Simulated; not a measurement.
**The substitutional impurity C_N in AlN (F-43m) at charge −1**

One charge state (−1) of a substitutional impurity in AlN (F-43m), run in a cell of 54 host atoms with 1 N taken out and 1 C put in.

Main program and level: unnamed code; plane-wave PAW DFT, r2SCAN; relaxation and single points of a defect supercell at fixed charge in a uniform background.

## 1. Set-up

The cell holds 54 atoms: 27 Al, 26 N and 1 C. Its edges and angles: a = 9.269 Å, b = 9.269 Å, c = 9.269 Å, α = 60.0°, β = 60.0°, γ = 60.0°. It derives from AlN (space group F-43m). Nearest the centre at fractional (0.417, 0.417, 0.417): C28 at 0.00 Å, Al29 at 1.89 Å, Al45 at 1.89 Å, Al33 at 1.89 Å, Al27 at 1.89 Å, N30 at 3.09 Å, N24 at 3.09 Å, N12 at 3.09 Å. The cell carries charge −1.

Structure file:

```xyz
54
Lattice="0.0000 6.5542 6.5542 6.5542 0.0000 6.5542 6.5542 6.5542 0.0000" Properties=species:S:1:pos:R:3 pbc="T T T"
Al    0.0000    0.0000    0.0000
N     1.0924    1.0924    1.0924
Al    2.1847    2.1847    0.0000
N     3.2771    3.2771    1.0924
Al    4.3695    4.3695    0.0000
N     5.4618    5.4618    1.0924
Al    2.1847    0.0000    2.1847
N     3.2771    1.0924    3.2771
Al    4.3695    2.1847    2.1847
N     5.4618    3.2771    3.2771
Al    6.5542    4.3695    2.1847
N     7.6466    5.4618    3.2771
Al    4.3695    0.0000    4.3695
N     5.4618    1.0924    5.4618
Al    6.5542    2.1847    4.3695
N     7.6466    3.2771    5.4618
Al    8.7389    4.3695    4.3695
N     9.8313    5.4618    5.4618
Al    0.0000    2.1847    2.1847
N     1.0924    3.2771    3.2771
Al    2.1847    4.3695    2.1847
N     3.2771    5.4618    3.2771
Al    4.3695    6.5542    2.1847
N     5.4618    7.6466    3.2771
Al    2.1847    2.1847    4.3695
N     3.2771    3.2771    5.4618
Al    4.3695    4.3695    4.3695
C     5.4618    5.4618    5.4618
Al    6.5542    6.5542    4.3695
N     7.6466    7.6466    5.4618
Al    4.3695    2.1847    6.5542
N     5.4618    3.2771    7.6466
Al    6.5542    4.3695    6.5542
N     7.6466    5.4618    7.6466
Al    8.7389    6.5542    6.5542
N     9.8313    7.6466    7.6466
Al    0.0000    4.3695    4.3695
N     1.0924    5.4618    5.4618
Al    2.1847    6.5542    4.3695
N     3.2771    7.6466    5.4618
Al    4.3695    8.7389    4.3695
N     5.4618    9.8313    5.4618
Al    2.1847    4.3695    6.5542
N     3.2771    5.4618    7.6466
Al    4.3695    6.5542    6.5542
N     5.4618    7.6466    7.6466
Al    6.5542    8.7389    6.5542
N     7.6466    9.8313    7.6466
Al    4.3695    4.3695    8.7389
N     5.4618    5.4618    9.8313
Al    6.5542    6.5542    8.7389
N     7.6466    7.6466    9.8313
Al    8.7389    8.7389    8.7389
N     9.8313    9.8313    9.8313
```

Screening for the image-charge correction: ε∞ = 4.64, ε0 = 8.51, computed on the host (DFPT, PBEsol, on the r2SCAN cell), and a cell off the functional's own equilibrium shifts the ionic part.

The cell's shortest repeat is 9.3 Å.

## 2. Relaxation, r2SCAN

Each atom starts 0.05 Å or so off its site in a random direction: a symmetric start keeps its symmetry, and would miss off-centre moves and Jahn–Teller distortions. Forces are taken at one point at (¼, ¼, ¼). The cell holds 1 electron more than the neutral one, with a uniform background that keeps it neutral on the whole.

qm1.relax/input.yaml

```yaml
crystal:
  lattice:
    - [0.0, 2.18472995, 2.18472995]
    - [2.18472995, 0.0, 2.18472995]
    - [2.18472995, 2.18472995, 0.0]
  atoms:
    - { symbol: Al, position: [0.0, 0.0, 0.0] }
    - { symbol: "N", position: [0.25, 0.25, 0.25] }
  supercell: [3, 3, 3]
  defects: [{ substitution: { at: 27, symbol: C } }]
total_charge: -1
basis:
  ecutwfc: 500
  xc_grid: 2
hamiltonian:
  xc: r2scan
  pseudopotentials: { kind: paw, paw: { folder: soft_1 } }
kpoints:
  mp_grid: { grid: [1, 1, 1], shift: [0.25, 0.25, 0.25] }
scf:
  occupations: { method: fixed }
  max_iter: 80
output:
  forces: true
  charged_corrections: { epsilon: 4.64, static_epsilon: 8.51 }
relax:
  f_tol: 0.02
  max_steps: 80
  random_displacement: { amplitude: 0.05, seed: 8932 }
checkpoint:
  write: "../qm1.relax.run"
  compress: false
  write_wavefunctions: true
  write_every: 100000
```

On the command line:

```console
$ dft run input.yaml --threads 4 --pin off --max-ram 7536MiB --backend cpu --events-out ev --progress --plain --runs-dir out
```

Numbers of over 12 decimals in the logs are rounded to 6 here.

What it wrote:

```text
[... repeated set-up lines and file paths are left out, and long positions are rounded to six places ...]
Engine: dft, aarch64-unknown-linux-gnu
Pseudopotentials: kind: paw
Pseudopotential: Al, paw, valence charge 3, recommended cutoff 500 eV (meta_gga), soft_1/Al.paw
Pseudopotential: N, paw, valence charge 5, recommended cutoff 500 eV (meta_gga), soft_1/N.paw
Pseudopotential: C, paw, valence charge 4, recommended cutoff 500 eV (meta_gga), soft_1/C.paw
Functional definition: r2SCAN
  parameter k0 = 0.174
  parameter k1 = 0.065
  parameter a1 = 4.9479
  exchange = r2scan_x(k0 = k0, k1 = k1, a1 = a1)
  correlation = r2scan_c
Crystal: 54 atoms, lattice volume = 563.102 Å³
Basis set: ecut = 500 eV, 14331 PW (Γ), exchange–correlation on 144×144×144 points (8 copies of the dense FFT grid, shifted against one another)
Bands: 162, of which v1, the nominal top of the filled ones, is band 108 counted from 1 (107 counted from 0)
Symmetry: 1 space group operations
k-points: 1
Non-local potential: Al, projectors of the file, l = 0: 2, l = 1: 2, l = 2: 1
Non-local potential: N, projectors of the file, l = 0: 2, l = 1: 2, l = 2: 1
Non-local potential: C, projectors of the file, l = 0: 2, l = 1: 2, l = 2: 1
PAW form: soft (Blöchl's): semilocal exchange-correlation on the pseudo side does not see the compensation charge
PAW frozen core: Al, regenerated for the run's functional (the file was generated under x = pbe(κ = 0.804, μ = 0.219515), c = pbe(β = 0.066725))
PAW frozen core: N, regenerated for the run's functional (the file was generated under x = pbe(κ = 0.804, μ = 0.219515), c = pbe(β = 0.066725))
PAW frozen core: C, regenerated for the run's functional (the file was generated under x = pbe(κ = 0.804, μ = 0.219515), c = pbe(β = 0.066725))
PAW one-centre angular grid: Al, 302 points (default); XC on 160 Gauss nodes
PAW one-centre angular grid: N, 302 points (default); XC on 160 Gauss nodes
PAW one-centre angular grid: C, 302 points (default); XC on 219 of its mesh's 2255 points in the sphere
Initial density: superposition of atomic densities (chi_scale 0.1, normalization cell, long waves kept (reshape's long-wave potential 0.15 eV rms))
Initial wavefunctions: pseudopotential atomic-orbital guess
Functional: x = r2scan, c = r2scan; τ floored in thin density (d = 2e-4 eV/Å³)
SCF iter   1: F=—  HF=-24946.348934 eV  |F-HF|=—  |Δ(HF+E_count)|=         —  Δρ=1.33e-1  dr2=1.29e2  dr2_τ=1.48e1  ethr=3.10e-3  ⟨swp⟩=5.0  Hψ=527  notcnv=0  defer=50
preconditioner: auto → Resta (q_TF=auto, 2.326 Å⁻¹)  ε∞=3.3  [insulator: Δε(μ)=5.892 eV  Ē_g=15.203 eV  n_scr=112 (ndim 8)  ℏωp=23.0 eV  f_vac=0.000  ε∞_Penn≈3.3]
SCF iter   2: F=—  HF=-24915.212331 eV  |F-HF|=—  |Δ(HF+E_count)|=    3.11e1  Δρ=4.73e-2  dr2=1.00e1  dr2_τ=2.58e0  ethr=3.10e-3  ⟨swp⟩=3.0  Hψ=289  notcnv=0  defer=50
SCF iter   3: F=—  HF=-24917.403035 eV  |F-HF|=—  |Δ(HF+E_count)|=    2.19e0  Δρ=2.35e-2  dr2=2.07e0  dr2_τ=1.15e-1  ethr=3.10e-3  ⟨swp⟩=3.0  Hψ=266  notcnv=0  defer=50
SCF iter   4: F=—  HF=-24917.668091 eV  |F-HF|=—  |Δ(HF+E_count)|=   2.65e-1  Δρ=3.29e-3  dr2=5.87e-2  dr2_τ=1.32e-2  ethr=9.57e-4  ⟨swp⟩=3.0  Hψ=270  notcnv=0  defer=51
SCF iter   5: F=—  HF=-24917.662174 eV  |F-HF|=—  |Δ(HF+E_count)|=   5.92e-3  Δρ=9.07e-4  dr2=3.72e-3  dr2_τ=4.64e-4  ethr=2.72e-5  ⟨swp⟩=2.0  Hψ=196  notcnv=0  defer=52
SCF iter   6: F=—  HF=-24917.662879 eV  |F-HF|=—  |Δ(HF+E_count)|=   7.04e-4  Δρ=2.41e-4  dr2=3.22e-4  dr2_τ=2.90e-5  ethr=1.72e-6  ⟨swp⟩=2.0  Hψ=254  notcnv=0  defer=52
SCF iter   7: F=—  HF=-24917.662957 eV  |F-HF|=—  |Δ(HF+E_count)|=   7.84e-5  Δρ=9.47e-5  dr2=4.98e-5  dr2_τ=7.22e-6  ethr=1.49e-7  ⟨swp⟩=2.0  Hψ=221  notcnv=0  defer=52
SCF iter   8: F=-24917.662950 eV  HF=-24917.662951 eV  |F-HF|=1.82e-7  |Δ(HF+E_count)|=   6.62e-6  Δρ=1.77e-5  dr2=1.48e-6  dr2_τ=2.21e-7  ethr=4.63e-9  ⟨swp⟩=4.0  Hψ=442  notcnv=0
SCF 1 converged in 8 iterations: F = -24917.662950 eV  dr2 = 1.48e-6
  greatest PAW one-centre occupation: 0.800 electrons in one spin orbital (limit 2), on the N atom at site 45 (counted from 0), in its partial waves of l = 0
relax step   1: F+E_penalty+E_count = -24917.66295043 eV  Δ(F+E_penalty+E_count) = +0.000e0 eV  max|allowed force component| = 1.854e0 eV/Å  Δτ_max = 0.0000 Å  (8 SCF iters, dr2 threshold 1.00e-5 eV, accepted)
[... the SCF cycles and remarks between the steps are left out from here to the last step ...]
relax step   2: F+E_penalty+E_count = -24918.76661211 eV  Δ(F+E_penalty+E_count) = -1.104e0 eV  max|allowed force component| = 1.153e0 eV/Å  Δτ_max = 0.0496 Å  (5 SCF iters, dr2 threshold 1.00e-4 eV, accepted)
relax step   3: F+E_penalty+E_count = -24919.23770974 eV  Δ(F+E_penalty+E_count) = -4.711e-1 eV  max|allowed force component| = 5.046e-2 eV/Å  Δτ_max = 0.0433 Å  (5 SCF iters, dr2 threshold 8.32e-5 eV, accepted)
relax step   4: F+E_penalty+E_count = -24919.23771408 eV  Δ(F+E_penalty+E_count) = -4.341e-6 eV  max|allowed force component| = 5.014e-2 eV/Å  Δτ_max = 0.0000 Å  (4 SCF iters, accepted)
SCF iter   1: F=—  HF=-24919.238914 eV  |F-HF|=—  |Δ(HF+E_count)|=         —  Δρ=2.60e-4  dr2=5.76e-4  dr2_τ=1.52e-3  ethr=3.73e-6  ⟨swp⟩=4.0  Hψ=311  notcnv=0  defer=51
SCF iter   2: F=—  HF=-24919.238770 eV  |F-HF|=—  |Δ(HF+E_count)|=   1.44e-4  Δρ=1.46e-4  dr2=1.53e-4  dr2_τ=1.96e-6  ethr=2.67e-7  ⟨swp⟩=2.0  Hψ=173  notcnv=0  defer=50
SCF iter   3: F=—  HF=-24919.238738 eV  |F-HF|=—  |Δ(HF+E_count)|=   3.19e-5  Δρ=2.98e-5  dr2=3.61e-6  dr2_τ=6.35e-7  ethr=7.11e-8  ⟨swp⟩=2.0  Hψ=194  notcnv=0  defer=50
SCF iter   4: F=—  HF=-24919.238496 eV  |F-HF|=—  |Δ(HF+E_count)|=   2.42e-4  Δρ=1.17e-5  dr2=6.41e-7  dr2_τ=9.95e-8  ethr=1.67e-9  ⟨swp⟩=2.0  Hψ=219  notcnv=0  defer=50
SCF iter   5: F=-24919.238497 eV  HF=-24919.238497 eV  |F-HF|=1.72e-8  |Δ(HF+E_count)|=   1.25e-7  Δρ=3.18e-6  dr2=5.84e-8  dr2_τ=7.99e-9  ethr=4.63e-11  ⟨swp⟩=2.0  Hψ=494  notcnv=0
SCF 5 converged in 5 iterations: F = -24919.238497 eV  dr2 = 5.84e-8
relax step   5: F+E_penalty+E_count = -24919.23849660 eV  Δ(F+E_penalty+E_count) = -7.825e-4 eV  max|allowed force component| = 1.279e-2 eV/Å  Δτ_max = 0.0027 Å  (5 SCF iters, accepted)
NSCF: frozen V_eff on 1 k-points
the band table was solved once a step of the walk had ended and its energy, with any forces and stress, was formed, with the checks that follow a solve (962 applications of the Hamiltonian). They found nothing against the state; [...]
iter 1 solved again at ethr=2.71e-11 eV; its pass at ethr=3.10e-3 eV (dr2=5.85e-8 eV) is discarded
SCF iter   1: F=—  HF=-24919.238497 eV  |F-HF|=—  |Δ(HF+E_count)|=         —  Δρ=3.18e-6  dr2=5.85e-8  dr2_τ=8.00e-9  ethr=2.71e-11  ⟨swp⟩=1.0  Hψ=453  notcnv=0
SCF iter   2: F=-24919.238497 eV  HF=-24919.238497 eV  |F-HF|=4.45e-9  |Δ(HF+E_count)|=   2.24e-9  Δρ=1.39e-6  dr2=1.11e-8  dr2_τ=1.02e-9  ethr=2.71e-11  ⟨swp⟩=3.0  Hψ=382  notcnv=0
SCF 6 converged in 2 iterations: F = -24919.238497 eV  dr2 = 1.11e-8
NSCF: frozen V_eff on 1 k-points
the band table was solved once a step of the walk had ended and its energy, with any forces and stress, was formed, with the checks that follow a solve (641 applications of the Hamiltonian). They found nothing against the state; [...]
SCF converged after 2 iterations
Free energy (F): -24919.238497 eV
Harris-Foulkes:  -24919.238497 eV  (|F-HF|=4.45e-9)
Internal energy: -24919.238497 eV  (E = F + TS)
E sigma→0 (E₀):  -24919.238497 eV
Fermi energy:    7.817746 eV
--- Per-component energies (eV) ---
  E_band       = 332.654595
  E_kinetic    = 4244.309845
  E_local      = -5581.155627  (includes V_loc(G=0)·N_el)
  E_nonlocal   = 1168.020475
  E_hartree    = 2082.258374
  E_xc         = -2598.413716
  E_vxc        = -3177.607901  (∫ρ·V_xc dr)
  E_paw        = -16309.002316  (= ΣΔE_a)
  E_vpaw       = -653.991041  (= ΣTr[D̂ρ^β])
  E_aug_tail   = -0.000221  (compensation charges beyond the density's cutoff)
  E_vtau       = 168.562204  (kinetic-family band-sum trace: ∫τ·v_τ [+ j·A + Jᵃ·Aᵃ] dr)
  E_ewald      = -7922.838932
  E_core_change = -2.416377  (= ΣΔE_core)
  E_smearing   = -0.000000  (= −TS)
  E_closure    = -0.000000  (closes the sum)
  E_deformation_potential = -17.220580  (in the stress; not in F)
  Σ components = -24919.238497   (vs F -24919.238497, Δ=0.00e0)
--- Forces (eV/Å), atoms counted from 1 ---
  atom   1  Al    -0.00422554    -0.00075123    -0.00043396
  atom   2  N      0.00388753     0.00090081    -0.00340487
  [... 9 atoms left out ...]
  atom  12  N     -0.00479118     0.00842341     0.00038595
  [... 3 atoms left out ...]
  atom  16  N      0.00044709    -0.00349531    -0.00095585
  [... 10 atoms left out ...]
  atom  27  Al    -0.00077228    -0.00774587     0.00175758
  atom  28  C      0.01023174     0.01161609     0.00504621
  atom  29  Al     0.00206249    -0.01162872     0.00084799
  atom  30  N     -0.00094838     0.01079001     0.00000238
  [... 2 atoms left out ...]
  atom  33  Al    -0.00282458    -0.00162045    -0.00133373
  atom  34  N      0.00776641    -0.00029410     0.00184903
  [... 10 atoms left out ...]
  atom  45  Al    -0.00346201    -0.00286205    -0.00182451
  atom  46  N     -0.00163818     0.01289749     0.00516485
  [... 8 atoms left out ...]
  max |Σ_I F_I| component: 4.96e-3 eV/Å
--- Charged-cell corrections in eV (Makov–Payne, q = -1.000 e, ε = 8.510) ---
  F (periodic)     = -24919.238497  (uncorrected; the corrections below are reported, never added to it)
  E_corr1          = +0.295917  (monopole, q²α_M/2εL)
  F Makov-Payne    = -24918.942580  (F + E_corr1; no measured alignment; for a localised charge, not one spread in a band: unchecked)
  no potential alignment in this run, which stands beside a crystal: run the host's input off dft write-host-input, and read the two finished runs by dft place-levels (neither reads a slab, a wire or a sheet, whose cell leaves a vacuum)
--- Band table (eV) ---
  k-point 0: bands = ["-8.9387", "-8.2014", "-7.8017", "-7.8014", [... 154 left out ...] "17.8888", "18.1100", "18.6688", "18.7424"]
--- Relaxed structure (5 steps of the walk, 5 accepted, 0 SCFs on fresh bases) ---
  F+E_penalty+E_count = -24919.23849660 eV   max|allowed force component| = 1.279e-2 eV/Å
  atoms:
    - { symbol: Al, position: [0.000611, 0.000608, -0.000526] }
    - { symbol: N, position: [0.084094, 0.084059, 0.082909] }
    [... 9 atoms left out ...]
    - { symbol: N, position: [0.081354, 0.417082, 0.752564] }
    [... 3 atoms left out ...]
    - { symbol: N, position: [0.081420, 0.753703, 0.415918] }
    [... 10 atoms left out ...]
    - { symbol: Al, position: [0.334280, 0.334200, 0.333185] }
    - { symbol: C, position: [0.417369, 0.417360, 0.416262] }
    - { symbol: Al, position: [0.334098, 0.333961, 0.664980] }
    - { symbol: N, position: [0.417010, 0.417078, 0.752521] }
    [... 2 atoms left out ...]
    - { symbol: Al, position: [0.334054, 0.666039, 0.332946] }
    - { symbol: N, position: [0.417085, 0.753582, 0.415954] }
    [... 10 atoms left out ...]
    - { symbol: Al, position: [0.666042, 0.334032, 0.332971] }
    - { symbol: N, position: [0.753557, 0.417071, 0.415961] }
    [... 8 atoms left out ...]
```

Elapsed: 47 s, on 4 threads of Arm Neoverse V1, shared host; peak memory 1.2 GiB; 2.9 min of CPU time.

Step by step:

```
step  energy less that of the first step (eV)  largest force component (eV/Å)
   1                                   0.0000                          1.8538
   2                                  -1.1037                          1.1535
   3                                  -1.5748                          0.0505
   4                                  -1.5748                          0.0501
   5                                  -1.5755                          0.0128
```

The atoms that moved most (Å, from the sites as typed, ahead of the random displacement, the mean shift of all atoms taken out):

```
atom      dx      dy      dz  length
 N30   0.020   0.019  -0.002   0.027
 N34   0.019  -0.002   0.019   0.027
 N46  -0.002   0.019   0.019   0.027
 N40  -0.017   0.020   0.005   0.027
 N12   0.020   0.004  -0.017   0.027
 N16   0.020  -0.017   0.005   0.027
 N24   0.005   0.020  -0.017   0.027
 N44  -0.017   0.005   0.020   0.027
```

The largest force component ends at 0.0128 eV/Å, within the tolerance of 0.02 eV/Å. The energy fell by 1.58 eV, counted from the randomly displaced start.

Neighbours of C28 at the end:

```
atom  distance (Å)
Al45         1.882
Al33         1.882
Al29         1.882
Al27         1.887
 N46         3.113
 N34         3.114
 N30         3.114
 N32         3.116
 N16         3.116
 N44         3.116
 N24         3.116
 N12         3.116
 N40         3.116
 N22         3.116
 N10         3.116
 N26         3.116
```

(Part 1 of 2 ends here.)

[Logs are printed without paths, hosts, clocks, repeated set-up lines and the standing remarks that a program may print on its own settings, such as how far it seeks lower states.]

[Hosts, paths, dates, database ids (printed as entryN), source tags and the programs' standing remarks are cut or masked in the printed files.]

[A defect's name tells the site on which it was built; relaxed atoms can leave that site.]

[For some hosts the program warned that the k-mesh of the response run may be too coarse for force constants and the static dielectric constant; such warnings are not shown here.]
